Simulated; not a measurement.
# Optical spectrum of Cs2TiF6, level by level

Settings are changed, step by step, from a base run on Cs2TiF6.

Method: DFT, PBE, plane-wave PAW, default files, scalar-relativistic, independent-particle optical response without local fields.

## (1) Set-up

The structure is trigonal, space group P-3m1 (No. 164). The conventional cell has a = 6.213 Å, b = 6.213 Å, c = 5.004 Å, α = 90.00°, β = 90.00°, γ = 120.00°. Cs has 12 F at 3.16 to 3.29 Å nearest. Nearest to Ti lie 6 F at 1.87 Å. Nearest to F lie 1 Ti at 1.87 Å and 4 Cs at 3.16 to 3.29 Å. Farther neighbours and most contacts between anions are not listed.

## (2) Spectrum

The spectrum is a sum over vertical transitions between filled and empty bands at the fixed density, so many empty bands are needed.

Input file input.yaml:

```yaml
crystal:
  lattice:
    - [6.213, 0.0, 0.0]
    - [-3.1065, 5.3806158337, 0.0]
    - [0.0, 0.0, 5.004]
  atoms:
    - { symbol: Cs, position: [0.3333333333, 0.6666666667, 0.6928] }
    - { symbol: Cs, position: [0.6666666667, 0.3333333333, 0.3072] }
    - { symbol: Ti, position: [0.0, 0.0, 0.0] }
    - { symbol: F, position: [0.856, 0.712, 0.7917] }
    - { symbol: F, position: [0.288, 0.144, 0.7917] }
    - { symbol: F, position: [0.856, 0.144, 0.7917] }
    - { symbol: F, position: [0.712, 0.856, 0.2083] }
    - { symbol: F, position: [0.144, 0.288, 0.2083] }
    - { symbol: F, position: [0.144, 0.856, 0.2083] }
kpoints:
  mp_grid: { grid: [4, 4, 5] }
scf:
  occupations: { method: fixed }
hamiltonian:
  xc: pbe
  pseudopotentials: { kind: paw }
output:
  optics:
    e_range: [0, 14]
    de: 0.05
    sigma: 0.1
    nscf_kmesh: { grid: [6, 6, 4] }
    bands: { spectra_wanted_up_to: 14 }
```

On the command line:

```bash
$ dft run input.yaml --threads 4 --pin off --max-ram 8192MiB --backend cpu --events-out ev --progress --plain --runs-dir out
```

Numbers of over 12 decimals in the logs are rounded to 6 here.

The program printed:

```text
[...]
Crystal: 9 atoms, lattice volume = 167.283 Å³
Basis set: ecut = 420 eV, 3287 PW (Γ)
Bands: 45, of which v1, the nominal top of the filled ones, is band 36 counted from 1 (35 counted from 0)
[...]
Space group: P-3m1 (ITA 164), of the structure as read, at distance tolerance 5.5e-5 Å
k-points: 14 of 80
[...]
preconditioner: auto → Resta (q_TF=auto, 2.371 Å⁻¹)  ε∞=3.7  [insulator: Δε(μ)=5.182 eV  Ē_g=13.918 eV  n_scr=32 (ndim 8)  ℏωp=23.0 eV  f_vac=0.090  ε∞_Penn≈3.7]
[...]
SCF 1 converged in 9 iterations: F = -18704.163082 eV  dr2 = 7.93e-12
[...]
SCF converged after 9 iterations
Free energy (F): -18704.163082 eV
[...]
Fermi energy:    1.772040 eV
[...]
(head of the table of spectra)
# eps_inf(xx yy zz) = 2.768052 2.768052 2.691927
# eps_inf_bands = all
# eps_inf_summed_bands(xx yy zz) = 2.597146 2.597146 2.515798
# eps_inf_completed(xx yy zz) = 2.768052 2.768052 2.691927
# k_sum = mesh_cells
# eps2_relative_error = 0.0028
# eps_inf_relative_error = 0.0041
# f_sum_n_eff(xx yy zz) = 31.456862 31.456862 31.032515 of n_electrons = 72.000000
# f_sum_n_eff_momentum_only(xx yy zz) = 27.791724 27.791724 27.487112
# n_bands = 79
# n_bands_set_by = photon_energy
# valid_up_to_ev = 20.769813
# loss_band_truncation_warned_of = loss_summed_bands_zz
# evaluated_top_ev = 77.350000
# all_electron_strengths = true
# band_completion = completed
# lanczos_steps = 10
# wanted_up_to_ev = 14.000000
# change_inside_cells = 0.0019 (estimated)
```

Run time: 38 s. Hardware: 4 threads of Intel Xeon 6975P-C (Granite Rapids), shared host; peak memory 1.8 GiB.

Numbers from this step:

- electronic dielectric constant ε∞, mean over x, y and z (by symmetry where fewer were run): 2.743
- absorption onset, first axis (α over 10⁴ cm⁻¹, or the direct gap if that lies higher): 5.203 eV
- main peak of Im epsilon, first axis: 5.787 eV
- centre of weight of the strongest loss peak in the window: 6.182 eV
- least direct gap on the mesh: 5.174 eV
- bands summed: 79
- spectra valid up to: 20.77 eV
- program's estimate of the k-sum error in Im epsilon: 0.28 %
- electrons in the f-sum: 31.46

The Im ε has structure finer than the step of the table below, so its rows give means over 0.25 eV, whole bins alone (the curve runs from 0 to 14 eV). Peaks (eV: height): E ∥ x or y 5.800: 5.92, 6.600: 1.55, 8.350: 5.38, 9.150: 4.71, 11.650: 2.17; E ∥ z 5.650: 6.02, 6.600: 1.05, 8.300: 6.77, 9.250: 4.90, 13.850: 5.47.

The Im ε by photon energy; means over each step:

| photon energy (eV) | E ∥ x or y | E ∥ z |
| --- | --- | --- |
| 4.75 | 0 | 0 |
| 5.00 | 0.00328 | 0.00785 |
| 5.25 | 0.135 | 0.496 |
| 5.50 | 1.39 | 3.11 |
| 5.75 | 5.20 | 4.72 |
| 6.00 | 3.85 | 1.46 |
| 6.25 | 0.380 | 0.0872 |
| 6.50 | 1.000 | 0.676 |
| 6.75 | 0.785 | 0.416 |
| 7.00 | 0.0646 | 0.0199 |
| 7.25 | 0.0305 | 0.0211 |
| 7.50 | 0.0226 | 0.0238 |
| 7.75 | 0.200 | 0.190 |
| 8.00 | 1.03 | 0.508 |
| 8.25 | 3.84 | 4.74 |
| 8.50 | 2.38 | 1.84 |
| 8.75 | 0.768 | 0.608 |
| 9.00 | 3.24 | 2.91 |
| 9.25 | 4.18 | 4.39 |
| 9.50 | 1.85 | 1.67 |
| 9.75 | 1.41 | 1.24 |
| 10.00 | 1.62 | 1.22 |
| 10.25 | 1.39 | 1.04 |
| 10.50 | 1.34 | 1.07 |
| 10.75 | 1.41 | 0.954 |
| 11.00 | 1.63 | 1.12 |
| 11.25 | 1.72 | 1.38 |
| 11.50 | 1.99 | 1.56 |
| 11.75 | 1.99 | 1.84 |
| 12.00 | 1.65 | 1.74 |
| 12.25 | 1.49 | 1.51 |
| 12.50 | 1.26 | 1.46 |
| 12.75 | 1.39 | 1.47 |
| 13.00 | 1.45 | 1.75 |
| 13.25 | 2.14 | 2.14 |
| 13.50 | 4.09 | 3.56 |
| 13.75 | 4.82 | 5.26 |

## (3) Functional LDA

Another local or semilocal functional on the same cell shows how much of the result is the choice of functional.

This step: DFT, LDA, plane-wave PAW, default files, scalar-relativistic, independent-particle optical response without local fields.

input.yaml, as its differences from that of step 2:

```diff
@@ -20,3 +20,3 @@
 hamiltonian:
-  xc: pbe
+  xc: lda
   pseudopotentials: { kind: paw }
```

The program printed:

```text
[...]
Crystal: 9 atoms, lattice volume = 167.283 Å³
Basis set: ecut = 420 eV, 3287 PW (Γ)
Bands: 45, of which v1, the nominal top of the filled ones, is band 36 counted from 1 (35 counted from 0)
[...]
k-points: 14 of 80
[...]
SCF 1 converged in 10 iterations: F = -18235.601192 eV  dr2 = 1.29e-12
[...]
SCF converged after 10 iterations
Free energy (F): -18235.601192 eV
[...]
Fermi energy:    1.371131 eV
[...]
(head of the table of spectra)
# eps_inf(xx yy zz) = 2.838790 2.838790 2.758427
# eps_inf_bands = all
# eps_inf_summed_bands(xx yy zz) = 2.672755 2.672755 2.588539
# eps_inf_completed(xx yy zz) = 2.838790 2.838790 2.758427
# k_sum = mesh_cells
# eps2_relative_error = 0.0030
# eps_inf_relative_error = 0.0041
# f_sum_n_eff(xx yy zz) = 31.996808 31.996808 31.657922 of n_electrons = 72.000000
# f_sum_n_eff_momentum_only(xx yy zz) = 28.405535 28.405535 28.175554
# n_bands = 80
# n_bands_set_by = photon_energy
# valid_up_to_ev = 20.641310
# loss_band_truncation_warned_of = loss_summed_bands_xx loss_summed_bands_yy loss_summed_bands_zz
# evaluated_top_ev = 76.500000
# all_electron_strengths = true
# band_completion = completed
# lanczos_steps = 10
# wanted_up_to_ev = 14.000000
# change_inside_cells = 0.0020 (estimated)
```

It took 38 s on 4 threads; peak memory 1.8 GiB.

This step gave:

```
electronic dielectric constant ε∞, mean over x, y and z (by symmetry where fewer were run) : 2.812
absorption onset, first axis (α over 10⁴ cm⁻¹, or the direct gap if that lies higher)      : 5.140 eV
main peak of Im epsilon, first axis                                                        : 5.745 eV
centre of weight of the strongest loss peak in the window                                  : 6.15 eV
least direct gap on the mesh                                                               : 5.113 eV
bands summed                                                                               : 80
spectra valid up to                                                                        : 20.64 eV
program's estimate of the k-sum error in Im epsilon                                        : 0.3 %
electrons in the f-sum                                                                     : 32.00
```

The Im ε, E ∥ x or y has structure finer than the step of the table below, so its rows give means over 0.5 eV, whole bins alone (the curve runs from 0 to 14 eV). Peaks (eV: height): base run 5.80: 5.92, 6.60: 1.55, 8.35: 5.38, 9.15: 4.71, 11.65: 2.17; functional LDA 5.75: 6.01, 6.60: 1.51, 8.35: 5.45, 9.20: 4.54, 11.45: 2.30, 13.75: 5.06.

The runs together, line E ∥ x or y. Table of Im ε, E ∥ x or y by photon energy; means over each step:

| photon energy (eV) | base run | functional LDA |
| --- | --- | --- |
| 4.5 | 0 | 0 |
| 5.0 | 0.0189 | 0.0415 |
| 5.5 | 1.92 | 2.52 |
| 6.0 | 3.51 | 3.14 |
| 6.5 | 0.833 | 0.891 |
| 7.0 | 0.132 | 0.110 |
| 7.5 | 0.0393 | 0.0676 |
| 8.0 | 1.28 | 1.47 |
| 8.5 | 2.55 | 2.76 |
| 9.0 | 3.03 | 3.11 |
| 9.5 | 2.21 | 2.65 |
| 10.0 | 1.53 | 1.59 |
| 10.5 | 1.35 | 1.49 |
| 11.0 | 1.60 | 1.80 |
| 11.5 | 1.95 | 2.14 |
| 12.0 | 1.68 | 1.67 |
| 12.5 | 1.31 | 1.51 |
| 13.0 | 1.53 | 2.52 |
| 13.5 | 3.91 | 4.68 |

ε∞ goes from 2.74 to 2.81, the least direct gap goes from 5.17 to 5.11 eV, the onset goes from 5.20 to 5.14 eV and the main peak goes from 5.79 to 5.74 eV, at about the same cost.

## (4) Functional r2SCAN

The geometry of step 2 again, with the functional and the cutoff changed.

One rung up from the GGA: a meta-GGA.

This step: DFT, r2SCAN, plane-wave PAW, default files, scalar-relativistic, independent-particle optical response without local fields.

input.yaml, as its differences from that of step 3:

```diff
@@ -20,3 +20,3 @@
 hamiltonian:
-  xc: lda
+  xc: r2scan
   pseudopotentials: { kind: paw }
```

Total energies of two functionals don't compare. The cutoff isn't typed and follows the default for these files.

The program printed:

```text
[...]
Crystal: 9 atoms, lattice volume = 167.283 Å³
Basis set: ecut = 500 eV, 4303 PW (Γ), exchange–correlation on 192×192×160 points (64 copies of the dense FFT grid, shifted against one another)
Bands: 45, of which v1, the nominal top of the filled ones, is band 36 counted from 1 (35 counted from 0)
[...]
k-points: 14 of 80
[...]
SCF 1 converged in 10 iterations: F = -18749.308144 eV  dr2 = 6.99e-12
[...]
SCF converged after 10 iterations
Free energy (F): -18749.308144 eV
[...]
Fermi energy:    1.197106 eV
[...]
(head of the table of spectra)
# eps_inf(xx yy zz) = 2.600181 2.600181 2.534576
# eps_inf_bands = all
# eps_inf_summed_bands(xx yy zz) = 2.431260 2.431260 2.359508
# eps_inf_completed(xx yy zz) = 2.600181 2.600181 2.534576
# k_sum = mesh_cells
# eps2_relative_error = 0.0037
# eps_inf_relative_error = 0.0040
# f_sum_n_eff(xx yy zz) = 32.270464 32.270464 31.730284 of n_electrons = 72.000000
# f_sum_n_eff_momentum_only(xx yy zz) = 26.045799 26.045799 25.665800
# n_bands = 78
# n_bands_set_by = photon_energy
# valid_up_to_ev = 21.870621
[...]
# evaluated_top_ev = 80.350000
# all_electron_strengths = true
# band_completion = completed
# lanczos_steps = 11
# wanted_up_to_ev = 14.000000
# change_inside_cells = 0.0013 (estimated)
```

It took 58 s on 4 threads; peak memory 2.1 GiB.

Read-outs, printed or worked out from the files:

| Quantity | Value |
| --- | --- |
| electronic dielectric constant ε∞, mean over x, y and z (by symmetry where fewer were run) | 2.578 |
| absorption onset, first axis (α over 10⁴ cm⁻¹, or the direct gap if that lies higher) | 5.683 eV |
| main peak of Im epsilon, first axis | 6.282 eV |
| centre of weight of the strongest loss peak in the window | 6.65 eV |
| least direct gap on the mesh | 5.655 eV |
| bands summed | 78 |
| spectra valid up to | 21.87 eV |
| program's estimate of the k-sum error in Im epsilon | 0.37 % |
| electrons in the f-sum | 32.27 |

The Im ε, E ∥ x or y has structure finer than the step of the table below, so its rows give means over 0.25 eV, whole bins alone (the curve runs from 0 to 14 eV). Peaks (eV: height): base run 5.800: 5.92, 6.600: 1.55, 8.350: 5.38, 9.150: 4.71, 11.650: 2.17; functional r2SCAN 6.300: 5.35, 7.100: 1.43, 8.850: 5.00, 9.700: 4.55, 12.350: 1.95.

The runs together, line E ∥ x or y. Table of Im ε, E ∥ x or y by photon energy; means over each step:

| photon energy (eV) | base run | functional r2SCAN |
| --- | --- | --- |
| 4.75 | 0 | 0 |
| 5.00 | 0.00328 | 0 |
| 5.25 | 0.135 | 0 |
| 5.50 | 1.39 | 0.00460 |
| 5.75 | 5.20 | 0.142 |
| 6.00 | 3.85 | 1.49 |
| 6.25 | 0.380 | 4.76 |
| 6.50 | 1.000 | 3.30 |
| 6.75 | 0.785 | 0.279 |
| 7.00 | 0.0646 | 0.973 |
| 7.25 | 0.0305 | 0.641 |
| 7.50 | 0.0226 | 0.0534 |
| 7.75 | 0.200 | 0.0251 |
| 8.00 | 1.03 | 0.0182 |
| 8.25 | 3.84 | 0.121 |
| 8.50 | 2.38 | 0.869 |
| 8.75 | 0.768 | 3.35 |
| 9.00 | 3.24 | 2.43 |
| 9.25 | 4.18 | 0.459 |
| 9.50 | 1.85 | 2.62 |
| 9.75 | 1.41 | 4.10 |
| 10.00 | 1.62 | 1.52 |
| 10.25 | 1.39 | 0.954 |
| 10.50 | 1.34 | 1.24 |
| 10.75 | 1.41 | 1.51 |
| 11.00 | 1.63 | 1.35 |
| 11.25 | 1.72 | 1.22 |
| 11.50 | 1.99 | 1.29 |
| 11.75 | 1.99 | 1.58 |
| 12.00 | 1.65 | 1.74 |
| 12.25 | 1.49 | 1.90 |
| 12.50 | 1.26 | 1.88 |
| 12.75 | 1.39 | 1.53 |
| 13.00 | 1.45 | 1.35 |
| 13.25 | 2.14 | 1.21 |
| 13.50 | 4.09 | 1.27 |
| 13.75 | 4.82 | 1.44 |

ε∞ goes from 2.74 to 2.58, the least direct gap goes from 5.17 to 5.65 eV, the onset goes from 5.20 to 5.68 eV and the main peak goes from 5.79 to 6.28 eV, at 1.5 times the base run's time.

## (5) Static response with local fields, r2SCAN

A static field by perturbation theory: the induced potential is included, and the Born charges come with it.

This step: DFT, r2SCAN, plane-wave PAW, default files, scalar-relativistic, static field response by perturbation theory with local fields.

input.yaml, as its differences from that of step 4:

```diff
@@ -22,8 +22,2 @@
   pseudopotentials: { kind: paw }
-output:
-  optics:
-    e_range: [0, 14]
-    de: 0.05
-    sigma: 0.1
-    nscf_kmesh: { grid: [6, 6, 4] }
-    bands: { spectra_wanted_up_to: 14 }
+dielectric: {}
```

The program printed:

```text
[...]
Crystal: 9 atoms, lattice volume = 167.283 Å³
Basis set: ecut = 500 eV, 4303 PW (Γ), exchange–correlation on 192×192×160 points (64 copies of the dense FFT grid, shifted against one another)
Bands: 45, of which v1, the nominal top of the filled ones, is band 36 counted from 1 (35 counted from 0)
[...]
k-points: 27 of 80 (irreducible under 2 space group operations, time reversal used)
[...]
SCF 1 converged in 10 iterations: F = -18749.308144 eV  dr2 = 7.94e-12
[...]
DFPT response loops at Γ: preconditioner auto → none (the input reference at scf.mixing.eps_inf says where Resta's filter doesn't serve); β = 0.50; Broyden in place of MSR1
SCF converged after 10 iterations
Free energy (F): -18749.308144 eV
[...]
Fermi energy:    1.197106 eV
[...]
ε∞ (high-frequency dielectric tensor):
[...]
```

It took 41 s on 4 threads; peak memory 2.4 GiB; 2.6 min of CPU time.

Numbers from this step:

```
electronic dielectric constant ε∞, mean over x, y and z (by symmetry where fewer were run) : 2.339
```

ε∞ with local fields:

```
2.37 0.00 0.00
0.00 2.37 0.00
0.00 0.00 2.28
```

Diagonal elements. Born, by row:

| atom | Z*xx (e) | Z*yy (e) | Z*zz (e) |
| --- | --- | --- | --- |
| Cs1 | 1.427 | 1.427 | 1.305 |
| Cs2 | 1.427 | 1.427 | 1.305 |
| Ti3 | 4.433 | 4.433 | 4.106 |
| F4 | -0.849 | -1.58 | -1.119 |
| F5 | -1.397 | -1.032 | -1.119 |
| F6 | -1.397 | -1.032 | -1.119 |
| F7 | -1.397 | -1.032 | -1.119 |
| F8 | -0.849 | -1.58 | -1.119 |
| F9 | -1.397 | -1.032 | -1.119 |

The principal values of the ε∞ with local fields are 2.28, 2.37 and 2.37.

## (6) The ladder

Missteps, static runs and runs along another axis are left out of this table.

Times are for 4 threads of Intel Xeon 6975P-C (Granite Rapids), shared host. The runs compared:

| no. | run | electronic dielectric constant ε∞, mean over x, y and z (by symmetry where fewer were run) | least direct gap on the mesh (eV) | absorption onset, first axis (α over 10⁴ cm⁻¹, or the direct gap if that lies higher) (eV) | main peak of Im epsilon, first axis (eV) | time | memory (GiB) |
| --- | --- | --- | --- | --- | --- | --- | --- |
| 1 | spectrum | 2.743 | 5.174 | 5.203 | 5.787 | 38 s | 1.8 |
| 2 | functional LDA | 2.812 | 5.113 | 5.140 | 5.745 | 38 s | 1.8 |
| 3 | functional r2SCAN | 2.578 | 5.655 | 5.683 | 6.282 | 58 s | 2.1 |

## (7) What came out

```
electronic dielectric constant ε∞, mean over x, y and z (by symmetry where fewer were run) (independent particles)                     : 2.74
absorption onset, first axis (α over 10⁴ cm⁻¹, or the direct gap if that lies higher)                                                  : 5.20 eV
main peak of Im epsilon, first axis                                                                                                    : 5.79 eV
centre of weight of the strongest loss peak in the window, first axis                                                                  : 6.18 eV
electronic dielectric constant ε∞, mean over x, y and z (by symmetry where fewer were run) (static response with local fields, r2SCAN) : 2.34
```

In words: ε∞ moves most in “functional r2SCAN” (-6 %) and “functional LDA” (+3 %). The absorption coefficient passes 10⁴ cm⁻¹ at 5.20 eV, in the ultraviolet, so the visible is passed. Across the runs of step 6 the electronic dielectric constant ε∞, mean over x, y and z (by symmetry where fewer were run) runs from 2.58 (functional r2SCAN) to 2.81 (functional LDA), while the wall time spans a factor of 1.5. In the base spectrum excitons and phonon-assisted transitions are missing, and so are local fields; PBE gaps are as a rule too small, which pulls the onset down and ε∞ up. In the base run ε includes the program's bounded estimate of what the bands above those summed add. Spin-orbit coupling is left out although heavy atoms are present.

[Logs are printed without paths, hosts, clocks, repeated set-up lines and the standing remarks that a program may print on its own settings, such as how far it seeks lower states.]

[Hosts, paths, dates, database ids (printed as entryN), source tags and the programs' standing remarks are cut or masked in the printed files.]
